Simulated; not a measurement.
## KTiS2 (R-3m): how robust is the cRPA U?

What does U in KTiS2 (R-3m) depend on besides the window?

Calculated with an electronic-structure code; constrained RPA on LDA, plane waves, PAW.

## Step 1: The starting structure

The structure is trigonal, space group R-3m (No. 166). Conventional cell: a = 3.663 Å, b = 3.663 Å, c = 21.891 Å, α = 90.00°, β = 90.00°, γ = 120.00°. K has 6 S at 3.10 Å nearest. Ti has 6 S at 2.52 Å nearest. Nearest to S lie 3 Ti at 2.52 Å and 3 K at 3.10 Å. Farther neighbours and most contacts between anions are not listed.

The cell and positions are those that the Materials Project relaxed with its own functionals (PBE, PBE+U or r2SCAN), kept fixed. The default PAW set here is soft_2. Its files were made with PBE.

## Step 2: Base: Ti t2g, bands v1 to c2, 6×6×6 mesh, medium accuracy

Constrained RPA screens the interaction with every transition except those inside the target bands, which a later many-body model would treat itself.

Input file input.yaml:

```yaml
crystal:
  lattice:
    - [3.34957724, 5.93939535, 3.34957724]
    - [3.34957724, 3.34957724, 5.93939535]
    - [5.93939535, 3.34957724, 3.34957724]
  atoms:
    - { symbol: K, position: [0.5, 0.5, 0.5] }
    - { symbol: Ti, position: [0.0, 0.0, 0.0] }
    - { symbol: S, position: [0.729474, 0.729474, 0.729474] }
    - { symbol: S, position: [0.270526, 0.270526, 0.270526] }
kpoints:
  mp_grid: { grid: [12, 12, 12] }
hamiltonian:
  xc: lda
scf:
  occupations: { method: gaussian, width: 0.08 }
  n_extra_bands: 19
  max_iter: 150
output:
  crpa:
    kmesh: [6, 6, 6]
    target_bands: [v1, c2]
    projections: [{ species: Ti, l: d, shell: 3, orbitals: [dxz, dyz, dxy] }]
  local_orbitals:
    kmesh: [6, 6, 6]
    orbitals: [{ species: Ti, l: d, shell: 3, orbitals: [dxz, dyz, dxy] }]
    window: { bands: [v1, c2] }
    seedname: lo
```

Launch:

```bash
$ dft run input.yaml --threads 4 --pin off --max-ram 9216MiB --backend cpu --events-out ev --progress --plain --runs-dir out
```

Numbers of over 12 decimals in the logs are rounded to 6 here.

What it wrote:

```text
scf.n_extra_bands = 19 over 17 filled bands (N_el = 33.0): the run solves 36 bands
Engine: dft, aarch64-unknown-linux-gnu
Pseudopotentials: kind: paw
Pseudopotential: K, paw, valence charge 9, recommended cutoff 420 eV (normal), K.paw
Pseudopotential: Ti, paw, valence charge 12, recommended cutoff 420 eV (normal), Ti.paw
Pseudopotential: S, paw, valence charge 6, recommended cutoff 420 eV (normal), S.paw
Functional definition: SPW92
  exchange = slater_x
  correlation = pw_c
Crystal: 4 atoms, lattice volume = 84.769 Å³
Basis set: ecut = 420 eV, 1669 PW (Γ)
Bands: 36, of which v1, the nominal top of the filled ones, is band 17 counted from 1 (16 counted from 0)
Symmetry: 12 space group operations
Space group: R-3m (ITA 166), of the structure as read, at distance tolerance 4.4e-5 Å
k-points: 189 of 1728
Non-local potential: K, projectors of the file, l = 0: 3, l = 1: 2, l = 2: 2
Non-local potential: Ti, projectors of the file, l = 0: 3, l = 1: 2, l = 2: 3, l = 3: 1
Non-local potential: S, projectors of the file, l = 0: 2, l = 1: 2, l = 2: 2
PAW form: soft (Blöchl's): semilocal exchange-correlation on the pseudo side does not see the compensation charge
PAW frozen core: K, regenerated for the run's functional, and the local potential with it (the file was generated under x = pbe(κ = 0.804, μ = 0.219515), c = pbe(β = 0.066725))
PAW frozen core: Ti, regenerated for the run's functional, and the local potential with it (the file was generated under x = pbe(κ = 0.804, μ = 0.219515), c = pbe(β = 0.066725))
PAW frozen core: S, regenerated for the run's functional, and the local potential with it (the file was generated under x = pbe(κ = 0.804, μ = 0.219515), c = pbe(β = 0.066725))
PAW one-centre angular grid: K, 110 points (default); XC on 64 Gauss nodes
PAW one-centre angular grid: Ti, 590 points (default); XC on 64 Gauss nodes
PAW one-centre angular grid: S, 110 points (default); XC on 64 Gauss nodes
Initial density: superposition of atomic densities (neutral atoms: chi_scale 0, normalization atom), corrected by the library's trained network
Initial wavefunctions: pseudopotential atomic-orbital guess
Functional: x = slater, c = lda
SCF iter   1: F=—  HF=-5691.339242 eV  |F-HF|=—  |Δ(HF+E_count)|=         —  Δρ=6.55e-3  dr2=3.67e-2  ethr=1.77e-3  ⟨swp⟩=5.2  Hψ=32029  notcnv=0  defer=1162
preconditioner: auto → LDOS  [metal: Δε(μ)=0.000 eV  Ē_g=14.382 eV  σ=0.080 eV  W_gap=0.00  n_scr=22 (ndim 8)  ℏωp=19.3 eV  f_vac=0.020  D(μ)=3.62/eV (n_scr^D=30)  β→1.0]
SCF iter   2: F=—  HF=-5691.329158 eV  |F-HF|=—  |Δ(HF+E_count)|=   1.01e-2  Δρ=2.03e-3  dr2=3.00e-3  ethr=1.11e-4  ⟨swp⟩=2.7  Hψ=11831  notcnv=0  defer=2238
[...]
SCF iter   6: F=-5691.328065 eV  HF=-5691.328065 eV  |F-HF|=2.87e-9  |Δ(HF+E_count)|=   4.02e-7  Δρ=4.71e-6  dr2=1.51e-8  ethr=3.03e-10  ⟨swp⟩=7.7  Hψ=32494  notcnv=0
SCF 1 converged in 6 iterations: F = -5691.328065 eV  dr2 = 1.51e-8
[...]
NSCF: frozen V_eff on 35 k-points
NSCF: frozen V_eff on 32 k-points
[...]
cRPA screening: q 1/216
cRPA screening: q 2/216
cRPA screening: q 8/216 (q-point 3)
cRPA screening: q 14/216 (q-point 4)
cRPA screening: q 17/216 (q-point 8)
cRPA screening: q 23/216 (q-point 9)
cRPA screening: q 35/216 (q-point 10)
cRPA screening: q 47/216 (q-point 11)
cRPA screening: q 59/216 (q-point 12)
cRPA screening: q 65/216 (q-point 15)
[...]
cRPA screening: q 198/216 (q-point 89)
cRPA screening: q 204/216 (q-point 94)
cRPA screening: q 210/216 (q-point 95)
cRPA screening: q 216/216 (q-point 130)
SCF converged after 6 iterations
Free energy (F): -5691.328065 eV
Harris-Foulkes:  -5691.328065 eV  (|F-HF|=2.87e-9)
Internal energy: -5691.316416 eV  (E = F + TS)
E sigma→0 (E₀):  -5691.322240 eV
Entropy (-TS):   -0.011649 eV (-2.912 meV/atom)
Fermi energy:    8.124994 eV
--- Per-component energies (eV) ---
  E_band       = -294.623668
  E_kinetic    = 739.292594
  E_local      = -1983.269197  (includes V_loc(G=0)·N_el)
  E_nonlocal   = 85.183730
  E_hartree    = 768.829775
  E_xc         = -423.084140
  E_vxc        = -461.871226  (∫ρ·V_xc dr)
  E_paw        = -2878.381167  (= ΣΔE_a)
  E_vpaw       = -211.617016  (= ΣTr[D̂ρ^β])
  E_aug_tail   = 0.000098  (compensation charges beyond the density's cutoff)
  E_ewald      = -2000.777954
  E_core_change = 0.889845  (= ΣΔE_core)
  E_smearing   = -0.011649  (= −TS)
  E_closure    = -0.000000  (closes the sum)
  Σ components = -5691.328065   (vs F -5691.328065, Δ=0.00e0)
--- Band table (eV; the first three rows and the last of 189) ---
  k-point 0: bands = [... 13 lower, 6.0393, 6.7285, 6.7285, 8.0742, 8.0742, 8.3523, 10.1532, 10.3621, ... 15 higher]
  k-point 1: bands = [... 13 lower, 6.0982, 6.2460, 6.5366, 8.1330, 8.2510, 8.4556, 10.1481, 10.3332, ... 15 higher]
  k-point 2: bands = [... 13 lower, 5.3059, 6.1325, 6.1664, 8.0915, 8.5531, 8.7201, 9.8734, 10.2965, ... 15 higher]
  k-point 188: bands = [... 13 lower, 5.0429, 6.6358, 6.6358, 8.0834, 8.0834, 8.7226, 10.5366, 10.5882, ... 15 higher]
--- cRPA (band scheme, projected local orbitals): target bands 17..19 (1-based), 3 Wannier function(s), 6×6×6 mesh, 38 bands' worth read of 43 solved, ecut_chi 136.0 eV, v(q+G=0) probe_charge, pair densities all_electron ---
  χ-basis size per q: N_G = 292..326
  window electrons = 1.0000, filled by tetrahedron_uncorrected; constrained ε̄⁻¹(q = 0, 0) head = 0.159546; min gauge Gram eig = 0.7110
  Kanamori averages over each shell's own Wannier functions (sites counted from 0, functions from 1):
    Site 1, 3D, 3 of 5 d orbitals (Wannier functions 1, 2, 3; wannier90's mr 2, 3, 5):
      screened: U = 2.4517 eV, U' = 1.7671 eV, J = 0.3308 eV
      screened, to within: U = 5.8e-3 eV, U' = 5.8e-3 eV, J = 5.8e-4 eV
      bare: V = 13.2138 eV, V' = 12.2705 eV, J = 0.4500 eV
  Hermiticity witness max|P − P†| over intra, direct and exchange elements: 1.78e-15 eV (screened), 6.69e-25 eV (bare)
  Reality witness max|Im| over intra, direct and exchange elements: 9.62e-21 eV (screened), 7.62e-20 eV (bare)
```

Run time: 13 min. Hardware: 4 threads of Arm Neoverse V2, shared host; peak memory 1 GiB; 49 min of CPU time.

Numbers from this step:

| Quantity | Value |
| --- | --- |
| U | 2.452 eV |
| U prime (inter-orbital) | 1.767 eV |
| J | 0.3308 eV |
| bare V | 13.21 eV |
| bare J | 0.4500 eV |
| stated bound on U | 0.005732 eV |
| U over bare V | 0.1855 |
| electrons in the window | 1.0000 |
| head of the constrained inverse dielectric matrix | 0.1595 |
| least eigenvalue of the projection's overlap | 0.7110 |
| target functions | 3 |
| bands in the sums | 38 |
| r.m.s. miss of the model bands | 0.01367 eV |
| width of the target bands | 1.548 eV |
| weight of the projected orbitals in the window | 0.8698 |

On the Ti t2g shell, screening brings the on-site interaction from 13.2 eV down to U = 2.45 eV.

## Step 3: Changed: 4×4×4 mesh

input.yaml, the sections that differ from step 2:

```yaml
output:
  crpa:
    kmesh: [4, 4, 4]
    target_bands: [v1, c2]
    projections: [{ species: Ti, l: d, shell: 3, orbitals: [dxz, dyz, dxy] }]
# crystal, kpoints, hamiltonian, scf: as in step 2
```

What it wrote:

```text
[...]
Crystal: 4 atoms, lattice volume = 84.769 Å³
Basis set: ecut = 420 eV, 1669 PW (Γ)
Bands: 36, of which v1, the nominal top of the filled ones, is band 17 counted from 1 (16 counted from 0)
[... 1 set-up line as in the run before ...]
[...]
k-points: 189 of 1728
[...]
SCF iter   1: F=—  HF=-5691.339242 eV  |F-HF|=—  |Δ(HF+E_count)|=         —  Δρ=6.55e-3  dr2=3.67e-2  ethr=1.77e-3  ⟨swp⟩=5.2  Hψ=32029  notcnv=0  defer=1162
[...]
SCF iter   6: F=-5691.328065 eV  HF=-5691.328065 eV  |F-HF|=2.87e-9  |Δ(HF+E_count)|=   4.02e-7  Δρ=4.71e-6  dr2=1.51e-8  ethr=3.03e-10  ⟨swp⟩=7.7  Hψ=32494  notcnv=0
SCF 1 converged in 6 iterations: F = -5691.328065 eV  dr2 = 1.51e-8
[...]
NSCF: frozen V_eff on 13 k-points
[...]
cRPA screening: q 1/64
cRPA screening: q 2/64
cRPA screening: q 8/64 (q-point 3)
cRPA screening: q 11/64 (q-point 6)
cRPA screening: q 17/64 (q-point 7)
cRPA screening: q 29/64 (q-point 8)
cRPA screening: q 35/64 (q-point 11)
cRPA screening: q 38/64 (q-point 22)
cRPA screening: q 40/64 (q-point 23)
cRPA screening: q 46/64 (q-point 24)
cRPA screening: q 52/64 (q-point 27)
cRPA screening: q 58/64 (q-point 28)
cRPA screening: q 64/64 (q-point 43)
SCF converged after 6 iterations
Free energy (F): -5691.328065 eV
[...]
Internal energy: -5691.316416 eV  (E = F + TS)
E sigma→0 (E₀):  -5691.322240 eV
Entropy (-TS):   -0.011649 eV (-2.912 meV/atom)
Fermi energy:    8.124994 eV
[...]
--- Band table (eV; the first three rows and the last of 189) ---
  k-point 0: bands = [... 13 lower, 6.0393, 6.7285, 6.7285, 8.0742, 8.0742, 8.3523, 10.1532, 10.3621, ... 15 higher]
  k-point 1: bands = [... 13 lower, 6.0982, 6.2460, 6.5366, 8.1330, 8.2510, 8.4556, 10.1481, 10.3332, ... 15 higher]
  k-point 2: bands = [... 13 lower, 5.3059, 6.1325, 6.1664, 8.0915, 8.5531, 8.7201, 9.8734, 10.2965, ... 15 higher]
  k-point 188: bands = [... 13 lower, 5.0429, 6.6358, 6.6358, 8.0834, 8.0834, 8.7226, 10.5366, 10.5882, ... 15 higher]
[...]
χ-basis size per q: N_G = 294..326
[...]
Site 1, 3D, 3 of 5 d orbitals (Wannier functions 1, 2, 3; wannier90's mr 2, 3, 5):
      screened: U = 2.4625 eV, U' = 1.7764 eV, J = 0.3313 eV
      screened, to within: U = 6.2e-3 eV, U' = 6.2e-3 eV, J = 5.9e-4 eV
      bare: V = 13.2519 eV, V' = 12.3079 eV, J = 0.4498 eV
[...]
```

The job ended after 87 s (4 threads; peak memory 0.78 GiB; 5.6 min of CPU time).

Numbers from this step:

```yaml
u: 2.463 eV
u_prime_inter_orbital: 1.776 eV
j: 0.3313 eV
bare_v: 13.25 eV
bare_j: 0.4498 eV
stated_bound_on_u: 0.006101 eV
u_over_bare_v: 0.1858
electrons_in_the_window: 1.0000
head_of_the_constrained_inverse_dielectric_matrix: 0.1446
least_eigenvalue_of_the_projection_s_overlap: 0.7163
target_functions: 3
bands_in_the_sums: 38
width_of_the_target_bands: 1.548 eV
weight_of_the_projected_orbitals_in_the_window: 0.8698
```

On the Ti t2g shell, screening brings the on-site interaction from 13.3 eV down to U = 2.46 eV.

## Step 4: Changed: 2×2×2 mesh

input.yaml, as its differences from that of step 3:

```diff
@@ -20,3 +20,3 @@
   crpa:
-    kmesh: [4, 4, 4]
+    kmesh: [2, 2, 2]
     target_bands: [v1, c2]
```

What it wrote:

```text
[...]
Crystal: 4 atoms, lattice volume = 84.769 Å³
Basis set: ecut = 420 eV, 1669 PW (Γ)
Bands: 36, of which v1, the nominal top of the filled ones, is band 17 counted from 1 (16 counted from 0)
[... 1 set-up line as in the run before ...]
[...]
k-points: 189 of 1728
[...]
k-point 188: bands = [... 13 lower, 5.0429, 6.6358, 6.6358, 8.0834, 8.0834, 8.7226, 10.5366, 10.5882, ... 15 higher]
[...]
χ-basis size per q: N_G = 295..326
[...]
Site 1, 3D, 3 of 5 d orbitals (Wannier functions 1, 2, 3; wannier90's mr 2, 3, 5):
      screened: U = 2.3577 eV, U' = 1.6448 eV, J = 0.3377 eV
      screened, to within: U = 6.2e-3 eV, U' = 6.2e-3 eV, J = 5.8e-4 eV
      bare: V = 13.6822 eV, V' = 12.6766 eV, J = 0.4520 eV
[...]
[key lines of the parts left out:]
SCF converged after 6 iterations
Free energy (F): -5691.328065 eV
Fermi energy:    8.124994 eV
```

Elapsed: 12 s, on 4 threads; peak memory 0.76 GiB; 44 s of CPU time.

This step gave:

- U: 2.358 eV
- U prime (inter-orbital): 1.645 eV
- J: 0.3377 eV
- bare V: 13.68 eV
- bare J: 0.4520 eV
- stated bound on U: 0.006127 eV
- U over bare V: 0.1723
- electrons in the window: 1.000
- head of the constrained inverse dielectric matrix: 0.08091
- least eigenvalue of the projection's overlap: 0.7163
- target functions: 3
- bands in the sums: 38
- width of the target bands: 1.548 eV
- weight of the projected orbitals in the window: 0.8698

On the Ti t2g shell, screening brings the on-site interaction from 13.7 eV down to U = 2.36 eV.

## Step 5: Changed: a hybrid parent, which the program doesn't serve

This step: constrained RPA on HSE06, plane waves, PAW.

input.yaml, as its differences from that of step 4:

```diff
@@ -13,3 +13,3 @@
 hamiltonian:
-  xc: lda
+  xc: hse06
 scf:
@@ -20,3 +20,3 @@
   crpa:
-    kmesh: [2, 2, 2]
+    kmesh: [6, 6, 6]
     target_bands: [v1, c2]
```

What it wrote:

```text
Error: output.crpa with hamiltonian.xc: <hybrid> — the cRPA pass is not lent the exchange term, and with exact exchange the velocity is complete only between two filled bands or a filled and an empty one, where its q→0 head needs it between a partly filled band and a filled or an empty one too; use an LDA or GGA functional, or a τ-reading meta-GGA without exact exchange such as r2scan
```

The job ended after 0.03 s (4 threads; peak memory 0.032 GiB).

The input was rejected at the start.

The program's message: “Error: output.crpa with hamiltonian.xc: <hybrid> — the cRPA pass is not lent the exchange term, and with exact exchange the velocity is complete only between two filled bands or a filled and an empty …”

The fault put into this input: a hybrid parent, which the program doesn't serve.

## Step 6: Side by side

Times are wall times on 4 threads of Arm Neoverse V2, shared host, good to a factor of about two.

```tsv
run	bare V (eV)	U (eV)	J (eV)	bound on U (eV)	width (eV)	time
target window	13.21	2.452	0.331	0.0057	1.55	13 min
4×4×4 mesh	13.25	2.463	0.331	0.0061	1.55	87 s
2×2×2 mesh	13.68	2.358	0.338	0.0061	1.55	12 s
```

## Step 7: Outcome

- target window: U 2.45 eV, J 0.33 eV
- 4×4×4 mesh: U 2.46 eV, J 0.33 eV
- 2×2×2 mesh: U 2.36 eV, J 0.34 eV

4×4×4 mesh moves U by +0.01 eV (within the solver's bounds, for the mean over orbitals) at 0.12 times the time. 2×2×2 mesh moves U by −0.09 eV at 0.016 times the time. The printed bound covers the solver alone, not the mesh, and no denser mesh than the base was run. The parent state is non-magnetic and the interaction static (zero frequency); U depends on the window and the orbitals, so it belongs to this model alone.

[Paths, hosts, dates, memory and timing lines, banners, echoed tables and standing remarks are left out of the program output.]

[Logs are printed without paths, hosts, clocks, repeated set-up lines and the standing remarks that a program may print on its own settings, such as how far it seeks lower states.]

[Runs of the session that timed out or met a known fault of the program may be left out.]

[Hosts, paths, dates, database ids (printed as entryN), source tags and the programs' standing remarks are cut or masked in the printed files.]
